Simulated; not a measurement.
**CaP2Rh2 (I4/mmm): Migdal–Eliashberg transition temperature**

Aim: the phonon-mediated transition temperature of CaP2Rh2 (I4/mmm) at ambient pressure, over a range of μ*. The cell shown first is a relaxed one, from steps not shown here.

Method: DFT PBEsol, scalar-relativistic, plane waves, PAW.

## Step 1: The cell after earlier relaxation steps

Symmetry: I4/mmm, No. 139, tetragonal system. The conventional cell has a = 3.979 Å, b = 3.979 Å, c = 9.651 Å, α = 90.00°, β = 90.00°, γ = 90.00°. Ca has 8 P at 3.03 Å and 8 Rh at 3.13 Å nearest. Nearest to P lie 1 P at 2.23 Å and 4 Rh at 2.37 Å and 4 Ca at 3.03 Å. Rh has 4 P at 2.37 Å and 4 Rh at 2.81 Å and 4 Ca at 3.13 Å nearest. Farther neighbours are not listed.

Structure file:

```cif
data_structure
_symmetry_space_group_name_H-M 'P 1'
_symmetry_Int_Tables_number 1
_cell_length_a 5.5858
_cell_length_b 5.5858
_cell_length_c 5.5858
_cell_angle_alpha 138.269
_cell_angle_beta 138.269
_cell_angle_gamma 60.492
_cell_volume 76.40
loop_
_atom_site_label
_atom_site_type_symbol
_atom_site_fract_x
_atom_site_fract_y
_atom_site_fract_z
_atom_site_occupancy
Ca1 Ca 0.00000 0.00000 0.00000 1
P2 P 0.61573 0.61573 0.00000 1
P3 P 0.38427 0.38427 0.00000 1
Rh4 Rh 0.75000 0.25000 0.50000 1
Rh5 Rh 0.25000 0.75000 0.50000 1
```

## Step 2: Resistivity: q 3×3×3, k 9×9×9, scattering 16×16×16

The run that gives the couplings also evaluates McMillan's and Allen and Dynes's formulas and, where asked, the Eliashberg equations, over a range of μ*.

File input.yaml:

```yaml
crystal:
  lattice:
    - [-1.9895229074, 1.9895229074, 4.8253746522]
    - [1.9895229074, -1.9895229074, 4.8253746522]
    - [1.9895229074, 1.9895229074, -4.8253746522]
  atoms:
    - { symbol: Ca, position: [0.0, 0.0, 0.0] }
    - { symbol: P, position: [0.6157312198, 0.6157312198, 0.0] }
    - { symbol: P, position: [0.3842687802, 0.3842687802, 0.0] }
    - { symbol: Rh, position: [0.75, 0.25, 0.5] }
    - { symbol: Rh, position: [0.25, 0.75, 0.5] }
kpoints:
  mp_grid: { grid: [9, 9, 9] }
hamiltonian:
  xc: pbesol
scf:
  occupations: { method: methfessel_paxton, width: 0.2 }
output:
  eigenvalues: true
phonons:
  method: dfpt
  qmesh: [3, 3, 3]
  temperatures: { t_max: 1000, t_step: 50 }
  qpath:
    path:
      - [0.0, 0.0, 0.0]
      - [0.0, 0.0, 0.5]
      - [0.25, 0.25, 0.25]
      - [0.0, 0.5, 0.0]
      - [0.0, 0.0, 0.0]
      - [0.5, 0.5, -0.5]
    npoints: 6
  electrical_resistivity:
    mesh: [16, 16, 16]
    temperatures: [20.0, 50.0, 80.0, 100.0, 150.0, 200.0, 273.0, 300.0, 400.0, 500.0, 600.0, 800.0]
  superconductivity: { mesh: [16, 16, 16] }
```

On the command line:

```bash
$ dft run input.yaml --threads 16 --pin off --max-ram 61440MiB --backend cuda --events-out ev --progress --plain --runs-dir out --max-vram 78GiB
```

Numbers of over 12 decimals in the logs are rounded to 6 here.

Log:

```text
Warning: phonons: the dynamical matrix that this run interpolates holds no multipole term above the dipole-dipole one, and a site of this crystal is no centre of inversion, so its interpolated transverse optical and acoustic branches and sound speeds can stay off near Gamma, and the density of states and the thermodynamics with them. What a run solves at a wave vector of phonons.qpoints, Gamma apart, where the deck admits one, is free of this, and under fd what a larger phonons.supercell samples
Engine: dft, aarch64-unknown-linux-gnu
Pseudopotentials: kind: paw
Pseudopotential: Ca, paw, valence charge 10, recommended cutoff 420 eV (normal), Ca.paw
Pseudopotential: P, paw, valence charge 5, recommended cutoff 420 eV (normal), P.paw
Pseudopotential: Rh, paw, valence charge 17, recommended cutoff 420 eV (normal), Rh.paw
Functional definition: PBEsol
  exchange = pbesol_x
  correlation = pbesol_c
[...]
Crystal: 5 atoms, lattice volume = 76.399 Å³
Basis set: ecut = 420 eV, 1493 PW (Γ), exchange–correlation on 80×80×80 points (8 copies of the dense FFT grid, shifted against one another)
Bands: 33, of which v1, the nominal top of the filled ones, is band 27 counted from 1 (26 counted from 0)
Symmetry: 16 space group operations
k-points: 75 of 729
Non-local potential: Ca, projectors of the file, l = 0: 3, l = 1: 2, l = 2: 2
Non-local potential: P, projectors of the file, l = 0: 2, l = 1: 2, l = 2: 2
Non-local potential: Rh, projectors of the file, l = 0: 3, l = 1: 2, l = 2: 2, l = 3: 1
PAW form: soft (Blöchl's): semilocal exchange-correlation on the pseudo side does not see the compensation charge
PAW frozen core: Ca, regenerated for the run's functional, and the local potential with it (the file was generated under x = pbe(κ = 0.804, μ = 0.219515), c = pbe(β = 0.066725))
PAW frozen core: P, regenerated for the run's functional, and the local potential with it (the file was generated under x = pbe(κ = 0.804, μ = 0.219515), c = pbe(β = 0.066725))
PAW frozen core: Rh, regenerated for the run's functional, and the local potential with it (the file was generated under x = pbe(κ = 0.804, μ = 0.219515), c = pbe(β = 0.066725))
PAW one-centre angular grid: Ca, 110 points (default); XC on 64 Gauss nodes
PAW one-centre angular grid: P, 110 points (default); XC on 64 Gauss nodes
PAW one-centre angular grid: Rh, 590 points (default); XC on 64 Gauss nodes
Initial density: superposition of atomic densities (neutral atoms: chi_scale 0, normalization atom), corrected by the library's trained network
Initial wavefunctions: pseudopotential atomic-orbital guess
[...]
Functional: x = pbesol(κ = 0.804, μ = 0.123457), c = pbesol(β = 0.046)
SCF iter   1: F=—  HF=-15956.530135 eV  |F-HF|=—  |Δ(HF+E_count)|=         —  Δρ=6.67e-3  dr2=3.05e-2  ethr=1.77e-3  ⟨swp⟩=7.0  Hψ=11175  notcnv=0
preconditioner: auto → Kerker (q_TF=auto, 2.575 Å⁻¹)  [metal: Δε(μ)=0.011 eV  Ē_g=10.303 eV  σ=0.200 eV  W_gap=0.05  n_scr=22 (ndim 8)  ℏωp=25.5 eV  f_vac=0.000  D(μ)=3.33/eV (n_scr^D=32)]
SCF iter   2: F=—  HF=-15956.524746 eV  |F-HF|=—  |Δ(HF+E_count)|=   5.39e-3  S|Δr|=    0.00e0  Δρ=3.38e-3  dr2=9.27e-3  ethr=5.65e-5  ⟨swp⟩=2.2  Hψ=3754  notcnv=0
[...]
SCF iter  11: F=-15956.522485 eV  HF=-15956.522485 eV  |F-HF|=1.82e-12  |Δ(HF+E_count)|=    0.00e0  S|Δr|=    0.00e0  Δρ=2.67e-8  dr2=5.12e-13  ethr=1.00e-12  ⟨swp⟩=5.0  Hψ=9746  notcnv=0
SCF 1 converged in 11 iterations: F = -15956.522485 eV  dr2 = 5.12e-13
  greatest PAW one-centre occupation: 1.000 electrons in one spin orbital (limit 2), on the Rh atom at site 4 (counted from 0), in its partial waves of l = 0
[...]
iter 1 solved again at ethr=6.56e-7 eV; its pass at ethr=3.10e-3 eV (dr2=3.54e-4 eV) is discarded
SCF iter   1: F=—  HF=-15956.522482 eV  |F-HF|=—  |Δ(HF+E_count)|=         —  Δρ=8.00e-7  dr2=2.07e-10  ethr=6.56e-7  ⟨swp⟩=3.1  Hψ=17576  notcnv=0
eigensolver tolerance schedule: the retry pair's looser diagonalisation over-reported the residual by 1711267.57 of it (diagonalisation noise at an unbounded share of the residual, at the tolerance the schedule requests for it); recorded, not acted on — ethr = c·dr2/N_el stays at c = 1.0e-1
[...]
SCF 2 converged in 4 iterations: F = -15956.522485 eV  dr2 = 4.16e-12
[...]
SCF 3 converged in 11 iterations: F = -15956.522485 eV  dr2 = 5.09e-13
[...]
SCF converged after 11 iterations
[...]
Hall coefficient in a weak field at 50 K (a third of the trace): -2.606e-10 m³/C (as a tensor it moves by 20.5 % between the two finest meshes); by each state's relaxation time: -2.439e-10 m³/C; by a constant relaxation time: 2.450e-10 m³/C
  mean free path at 80 K (of a tensor a third of its trace): 56.8 nm by what each carries, 33.9 by the Fermi surface alone
  Hall coefficient in a weak field at 80 K (a third of the trace): -1.859e-10 m³/C (as a tensor it moves by 20.7 % between the two finest meshes); by each state's relaxation time: -1.812e-10 m³/C; by a constant relaxation time: 2.339e-10 m³/C
  mean free path at 100 K (of a tensor a third of its trace): 33.5 nm by what each carries, 20.4 by the Fermi surface alone
  Hall coefficient in a weak field at 100 K (a third of the trace): -1.338e-10 m³/C (as a tensor it moves by 21.4 % between the two finest meshes); by each state's relaxation time: -1.326e-10 m³/C; by a constant relaxation time: 2.275e-10 m³/C
  mean free path at 150 K (of a tensor a third of its trace): 14.9 nm by what each carries, 9.43 by the Fermi surface alone
  Hall coefficient in a weak field at 150 K (a third of the trace): -4.759e-11 m³/C (as a tensor it moves by 22.5 % between the two finest meshes); by each state's relaxation time: -4.908e-11 m³/C; by a constant relaxation time: 2.145e-10 m³/C
  mean free path at 200 K (of a tensor a third of its trace): 9.30 nm by what each carries, 6.05 by the Fermi surface alone
  Hall coefficient in a weak field at 200 K (a third of the trace): -8.052e-12 m³/C (as a tensor it moves by 22.5 % between the two finest meshes); by each state's relaxation time: -8.659e-12 m³/C; by a constant relaxation time: 2.022e-10 m³/C
  mean free path at 273 K (of a tensor a third of its trace): 6.09 nm by what each carries, 4.05 by the Fermi surface alone
  Hall coefficient in a weak field at 273 K (a third of the trace): 1.047e-11 m³/C (as a tensor it moves by 20.6 % between the two finest meshes); by each state's relaxation time: 1.220e-11 m³/C; by a constant relaxation time: 1.820e-10 m³/C
  mean free path at 300 K (of a tensor a third of its trace): 5.43 nm by what each carries, 3.64 by the Fermi surface alone
  Hall coefficient in a weak field at 300 K (a third of the trace): 1.214e-11 m³/C (as a tensor it moves by 19.9 % between the two finest meshes); by each state's relaxation time: 1.481e-11 m³/C; by a constant relaxation time: 1.741e-10 m³/C
  mean free path at 400 K (of a tensor a third of its trace): 3.96 nm by what each carries, 2.71 by the Fermi surface alone
  Hall coefficient in a weak field at 400 K (a third of the trace): 1.101e-11 m³/C (as a tensor it moves by 21.1 % between the two finest meshes); by each state's relaxation time: 1.723e-11 m³/C; by a constant relaxation time: 1.460e-10 m³/C
  mean free path at 500 K (of a tensor a third of its trace): 3.20 nm by what each carries, 2.22 by the Fermi surface alone
  Hall coefficient in a weak field at 500 K (a third of the trace): 8.135e-12 m³/C (as a tensor it moves by 22.3 % between the two finest meshes); by each state's relaxation time: 1.748e-11 m³/C; by a constant relaxation time: 1.230e-10 m³/C
  mean free path at 600 K (of a tensor a third of its trace): 2.74 nm by what each carries, 1.91 by the Fermi surface alone
  Hall coefficient in a weak field at 600 K (a third of the trace): 5.812e-12 m³/C (as a tensor it moves by 22.3 % between the two finest meshes); by each state's relaxation time: 1.752e-11 m³/C; by a constant relaxation time: 1.057e-10 m³/C
  mean free path at 800 K (of a tensor a third of its trace): 2.18 nm by what each carries, 1.54 by the Fermi surface alone
  Hall coefficient in a weak field at 800 K (a third of the trace): 2.539e-12 m³/C (as a tensor it moves by 19.2 % between the two finest meshes); by each state's relaxation time: 1.668e-11 m³/C; by a constant relaxation time: 8.501e-11 m³/C
  the resistivity times a path that all electrons share, by the Fermi surface of the deck's mesh alone (a third of the trace): 2.215e-15 Ω·m²
  not converged in the mesh (λ; λ_tr; the resistivity at 20 K by 28.82 %; the resistivity at 50 K by 14.84 %; the resistivity at 80 K by 12.34 %; the resistivity at 100 K by 11.53 %; the resistivity at 150 K by 10.69 %; the resistivity at 200 K by 10.33 %; the resistivity at 273 K by 9.96 %; the resistivity at 300 K by 9.84 %; the resistivity at 400 K by 9.34 %; the resistivity at 500 K by 8.85 %; the resistivity at  [...]
  vibrations of 27 cells: unjudged by the run; compare a larger repeat
  the changes of the potential over all sites missed a rigid shift's by 0.00 % (the site terms' by 0.00 %)
  at the force constants' own smearing the fine mesh and the k-points of their solves give squared frequencies that differ by 1.7 % of the larger at the most, at (0, 0, 0)
--- Superconductivity: potentials and phonons of a 3×3×3 supercell ---
           mesh         λ    ħω_log (meV)  μ* declared at (meV)
       16×16×16    0.5256          24.010               29.909
          8×8×8    0.4233          24.024               29.829
          4×4×4    0.2471          24.589               30.184
  λ by the species' shares of the modes' patterns: Ca 0.0571, P 0.2149, Rh 0.2536
  with the Fermi level up to 56.7 meV (the hardest mode) off, states and modes as they are: density of states 1.3645 to 2.6361 /eV of one spin and cell, λ 0.4489 to 0.7620
  transition temperature on the deck's mesh (K), isotropic and anisotropic, restricted to the Fermi surface (FSR) and over the full bandwidth (FBW), and the last with the density of states resolved in a narrower window:
        μ*   McMillan   Allen–Dynes      iso. FSR      iso. FBW    aniso. FSR    aniso. FBW  narrow window
      0.08      5.288         5.433         4.928         5.521         5.356         5.340          5.359
      0.10      4.097         4.199         3.699         4.113         4.097         4.044          4.065
      0.12      3.059         3.128         2.678         2.945         3.040         2.964          2.989
      0.13      2.600         2.656         2.244         2.450         2.584         2.502          2.529
      0.14      2.182         2.228         1.858         2.011         2.176         2.090          2.120
      0.16      1.470         1.498         1.223         1.297         1.494         1.408          1.441
      0.20      0.524         0.533         0.431         0.426         0.601         0.536          0.568
  isotope coefficients −∂ln Tc/∂ln M under μ* = 0.13, the force constants as they are, of the isotropic transitions restricted to the Fermi surface and over the full bandwidth: Ca 0.030 and 0.033, P 0.026 and 0.039, Rh 0.289 and 0.312
  gaps at the Fermi level over the full bandwidth under μ* = 0.1, 1.011 K: 0.384 to 0.791 meV
  gaps at the Fermi level over the full bandwidth under μ* = 0.13, 0.625 K: 0.217 to 0.500 meV
  gaps at the Fermi level over the full bandwidth under μ* = 0.16, 0.352 K: 0.109 to 0.289 meV
  not converged in the mesh (λ, the transition temperature): between neighbouring meshes, the two finest first, λ moves by 19.47 % and 41.63 % and the anisotropic transition temperature over the full bandwidth at μ* = 0.13 by 66.60 % and (not known); converged means that the two finest part by at most 2.00 % and 5.00 %
  vibrations of 27 cells: unjudged by the run; compare a larger repeat
  the changes of the potential over all sites missed a rigid shift's by 0.00 % (the site terms' by 0.00 %)
  at the force constants' own smearing the fine mesh and the k-points of their solves give squared frequencies that differ by 1.7 % of the larger at the most, at (0, 0, 0)
```

It took 92 s on 1 × NVIDIA GB200 with 16 threads of Arm Neoverse V2, shared host; peak memory 6.3 GiB.

The column dr2 measures how far the density is from self-consistency, as an energy; F and HF (Harris–Foulkes) agree once it is small.

Numbers from this step:

* volume per atom: 15.28 Å³/atom
* metallic on mesh: yes
* gap on the k-mesh: 0 eV
* zero-point energy: 0.2037 eV/cell
* share of imaginary modes in the plain interpolation between solved wavevectors: 0
* highest frequency, solved or plainly interpolated: 431.6 cm⁻¹
* Debye temperature (second moment): 436 K
* resistivity at 300 K: 63.08 μΩ cm, mean of the axes
* coupling constant λ: 0.5256
* density of states at the Fermi level: 1.665 states/eV a spin and cell
* log mean phonon energy ħω_log: 24.01 meV
* transport coupling constant λ_tr: 0.5007, 0.5007, 0.4817 (xx, yy, zz)
* Drude plasma energy: 2.573, 2.573, 4.081 eV (xx, yy, zz)
* resistivity times mean free path: 27.25, 27.25, 11.94 × 10⁻¹⁶ Ω m² (xx, yy, zz)
* second-moment phonon energy ħω₂: 29.91 meV

Transition temperatures:

```
  μ*  McMillan Tc (K)  Allen–Dynes Tc (K)  isotropic Fermi-surface Tc (K)  isotropic full bandwidth Tc (K)  anisotropic Fermi-surface Tc (K)  anisotropic full bandwidth Tc (K)  anisotropic narrow window Tc (K)
0.08             5.29                5.43                            4.93                             5.52                              5.36                               5.34                              5.36
 0.1              4.1                 4.2                             3.7                             4.11                               4.1                               4.04                              4.06
0.12             3.06                3.13                            2.68                             2.95                              3.04                               2.96                              2.99
0.13              2.6                2.66                            2.24                             2.45                              2.58                                2.5                              2.53
0.14             2.18                2.23                            1.86                             2.01                              2.18                               2.09                              2.12
0.16             1.47                 1.5                            1.22                              1.3                              1.49                               1.41                              1.44
 0.2            0.524               0.533                           0.431                            0.426                             0.601                              0.536                             0.568
```

(Part 1 of 2 ends here.)

[Logs are printed without paths, hosts, clocks, repeated set-up lines and the standing remarks that a program may print on its own settings, such as how far it seeks lower states.]

[Hosts, paths, dates, database ids (printed as entryN), source tags and the programs' standing remarks are cut or masked in the printed files.]
